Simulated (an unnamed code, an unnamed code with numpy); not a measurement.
# CdS (Hawleyite) under biaxial strain, [001] free, part 3 of 3

How do the gap, the valleys and the masses of CdS (Hawleyite) change in a film strained to its substrate, grown along [001]? The cell was relaxed beforehand at this level; its volume lies 2.4 % over that of the starting entry.

unnamed code; DFT r2SCAN, scalar-relativistic, plane waves, PAW; PAW set soft_1.

So far, gap on the ground-state mesh (eV): step 2 (tight relaxation) 1.54; step 12 (band edges, strain +1 %) 1.48; step 14 (band edges, strain -1.5 %) 1.51; step 16 (band edges, strain +1.5 %) 1.45; step 18 (band edges, strain -2 %) 1.51.

**19. Cell, strain +2 %**

The cell differs from the one that the last finished run ended in (a 4.177 → 4.137 Å, b 4.177 → 4.137 Å, c 4.074 → 4.240 Å, α 60.8 → 59.2°, β 60.8 → 59.2°, γ 58.4 → 61.7°).

Input file input.yaml:

```yaml
crystal:
  lattice:
    - [0.0, 2.998404872, 2.8500976596]
    - [2.998404872, 0.0, 2.8500976596]
    - [2.998404872, 2.998404872, 0.0]
  atoms:
    - { symbol: Cd, position: [0.0, 0.0, 0.0] }
    - { symbol: S, position: [0.75, 0.75, 0.75] }
kpoints:
  mp_grid: { grid: [6, 6, 6] }
hamiltonian:
  xc: r2scan
  pseudopotentials: { kind: paw, paw: { folder: soft_1 } }
scf:
  occupations: { method: gaussian, width: 0.02 }
output:
  forces: true
  stress: true
  eigenvalues: true
```

Run with:

```bash
> dft run input.yaml --threads 4 --pin off --max-ram 9216MiB --backend cpu --events-out ev --progress --plain --runs-dir out
```

Numbers of over 12 decimals in the logs are rounded to 6 here.

The log of the run:

```text
[...]
Crystal: 2 atoms, lattice volume = 51.247 Å³
Basis set: ecut = 500 eV, 1307 PW (Γ), exchange–correlation on 128×128×128 points (64 copies of the dense FFT grid, shifted against one another)
Bands: 17, of which v1, the nominal top of the filled ones, is band 13 counted from 1 (12 counted from 0)
Symmetry: 8 space group operations
[...]
--- Band table (eV; the first three rows and the last of 30) ---
  k-point 0: bands = [... 9 lower, -1.2146, 6.1467, 6.1467, 6.2851, 7.7072, 13.2673, 13.2673, 13.2701]
  k-point 1: bands = [... 9 lower, -1.2176, 4.7581, 5.9395, 6.0603, 8.8388, 12.8227, 13.5314, 13.6379]
  k-point 2: bands = [... 9 lower, -1.1884, 2.8958, 5.5591, 5.7291, 9.5589, 13.2167, 13.5985, 13.9982]
  k-point 29: bands = [... 9 lower, -0.7289, 2.5721, 4.2617, 4.2617, 9.9860, 10.6160, 16.1569, 17.4418]
[key lines of the parts left out:]
SCF converged after 7 iterations
Free energy (F): -9175.662813 eV
Fermi energy:    6.996187 eV
P = ⅓ Tr σ = -0.5864 GPa (-5.864 kbar)
```

It took 2.1 s on 4 threads of Arm Neoverse V1, shared host; peak memory 0.46 GiB; 7.6 s of CPU time.

With a free strain of -3.04 %, built into this cell, the stress on the free axis is gone.

**20. Band edges, strain +2 %**

input.yaml, the sections that differ from step 19:

```yaml
scf:
  occupations: { method: gaussian, width: 0.01 }
  n_extra_bands: 8
output:
  eigenvalues: true
  eigenstates:
    kpoints:
      - [0.0, 0.0, 0.0]
      - [0.0, 0.003817688, 0.003817688]
      - [0.003817688, 0.0, 0.003817688]
      - [0.003628857, 0.003628857, 0.0]
      - [0.002699513, 0.002699513, 0.005399026]
      - [-0.002699513, 0.002699513, 0.0]
      - [0.002565989, 0.005265502, 0.002699513]
      - [-0.002565989, 0.000133523, 0.002699513]
      [... 98 more points cut here ...]
checkpoint:
  read: start.run
  write: ck
  compress: false
  write_wavefunctions: false
  write_every: 100000
# crystal, kpoints, hamiltonian: as in step 19
```

The log of the run:

```text
[...]
Crystal: 2 atoms, lattice volume = 51.247 Å³
Basis set: ecut = 500 eV, 1307 PW (Γ), exchange–correlation on 128×128×128 points (64 copies of the dense FFT grid, shifted against one another)
Bands: 21, of which v1, the nominal top of the filled ones, is band 13 counted from 1 (12 counted from 0)
Symmetry: 8 space group operations
[...]
k-points: 30 of 216 (time reversal used)
[...]
--- Band table (eV; the first three rows and the last of 30) ---
  k-point 0: bands = [... 9 lower, -1.2145, 6.1468, 6.1468, 6.2852, 7.7073, 13.2673, 13.2673, 13.2701, ... 4 higher]
  k-point 1: bands = [... 9 lower, -1.2175, 4.7582, 5.9396, 6.0604, 8.8388, 12.8227, 13.5314, 13.6379, ... 4 higher]
  k-point 2: bands = [... 9 lower, -1.1883, 2.8959, 5.5591, 5.7292, 9.5589, 13.2168, 13.5986, 13.9982, ... 4 higher]
  k-point 29: bands = [... 9 lower, -0.7288, 2.5722, 4.2618, 4.2618, 9.9860, 10.6161, 16.1569, 17.4419, ... 4 higher]
[key lines of the parts left out:]
SCF converged after 2 iterations
Free energy (F): -9175.662813 eV
Fermi energy:    6.996263 eV
```

Wall time 5.4 s (4 threads); peak memory 0.43 GiB.

Principal masses from central differences at 0.008 and 0.03 1/Å; none where several bands meet, where no mass tensor could be fitted or where the gap at the point is too small for a parabola. Band extrema:

```csv
band,point,k1,k2,k3,valleys in the zone,degeneracy,E - E_VBM (eV),direct gap there (eV),m1 (m_e),m2 (m_e),m3 (m_e),DOS mass of one valley (m_e),conductivity mass (m_e),non-parabolicity (1/eV)
conduction,Γ,0,0,0,1,1,1.422,1.422,0.147,0.151,0.151,0.15,0.15,-
valence,Γ,0,0,0,1,1,0,1.422,0.163,0.781,0.781,0.463,0.345,-
```

The gap is 1.422 eV, -115 meV against the first member of the series.

**21. The series**

This step: DFT r2SCAN, scalar-relativistic, plane waves, PAW; PAW set soft_1 (unnamed code with numpy post-processing).

In-plane strain imposed, axis 001 free. Series, by row:

```csv
imposed strain,strain of the first free axis,strain of the second free axis,pressure (GPa),volume (Å³/atom),gap (eV),VBM,CBM,electron conductivity mass (m_e),hole conductivity mass (m_e),next valence level below the top (eV)
-0.02,0.029,-,0.66,25.1,1.506,Γ,Γ,0.152,0.902,-
-0.015,0.02195,-,0.49,25.19,1.515,Γ,Γ,0.152,0.936,-
-0.01,0.01484,-,0.31,25.27,1.522,Γ,Γ,0.152,0.974,0.0789
-0.005,0.00742,-,0.16,25.34,1.53,Γ,Γ,0.152,0.99,0.0385
0,0,-,0,25.4,1.537,Γ,Γ,0.151,0.942,-
0.005,-0.00742,-,-0.16,25.47,1.506,Γ,Γ,0.151,-,0.0367
0.01,-0.01484,-,-0.31,25.53,1.477,Γ,Γ,0.15,-,0.0716
0.015,-0.02275,-,-0.44,25.57,1.449,Γ,Γ,0.15,-,0.1061
0.02,-0.03045,-,-0.59,25.62,1.422,Γ,Γ,0.15,0.345,-
```

**22. Outcome**

- strain -2 %: gap 1.506 eV, electron conductivity mass 0.152 mₑ
- strain -1.5 %: gap 1.515 eV, electron conductivity mass 0.152 mₑ
- strain -1 %: gap 1.522 eV, electron conductivity mass 0.152 mₑ
- strain -0.5 %: gap 1.530 eV, electron conductivity mass 0.152 mₑ
- strain +0 %: gap 1.537 eV, electron conductivity mass 0.151 mₑ
- strain +0.5 %: gap 1.506 eV, electron conductivity mass 0.151 mₑ
- strain +1 %: gap 1.477 eV, electron conductivity mass 0.15 mₑ
- strain +1.5 %: gap 1.449 eV, electron conductivity mass 0.15 mₑ
- strain +2 %: gap 1.422 eV, electron conductivity mass 0.15 mₑ

What this shows: Under compression the gap changes by -15 meV for each per cent of compression (line through 5 points, worst residual 0 meV). Under tension the gap changes by -57 meV for each per cent of tension (line through 5 points, worst residual 1 meV). At small strain the free axis responds with -1.48 times the imposed strain, which is −2C12/C11 in a cubic crystal. The strain splits the valence top: the next level lies 79 meV below it at -1 % and 72 meV below it at +1 %. Without spin–orbit coupling, spacings that are not well above its splitting, and the hole masses, are not those of the real crystal. The structure type is kept, and no dislocations or phase changes relieve the strain. Valleys keep the names that they have in the unstrained crystal. Masses in the series are curvatures where the edge is a single band and thermal averages where it is degenerate or crowded, so they are not all alike in kind. Semilocal functionals usually give gaps that are too small, and light masses that are too light along with them. Spin–orbit coupling is left out, which can shift and split bands of the heavier elements. The PAW files were made for PBE, whichever functional acts on the valence electrons.

[Launcher and loader lines and one remark on files are left out of these logs.]

[Logs are printed without paths, hosts, clocks, repeated set-up lines and the standing remarks that a program may print on its own settings, such as how far it seeks lower states.]

[Hosts, paths, dates, database ids (printed as entryN), source tags and the programs' standing remarks are cut or masked in the printed files.]
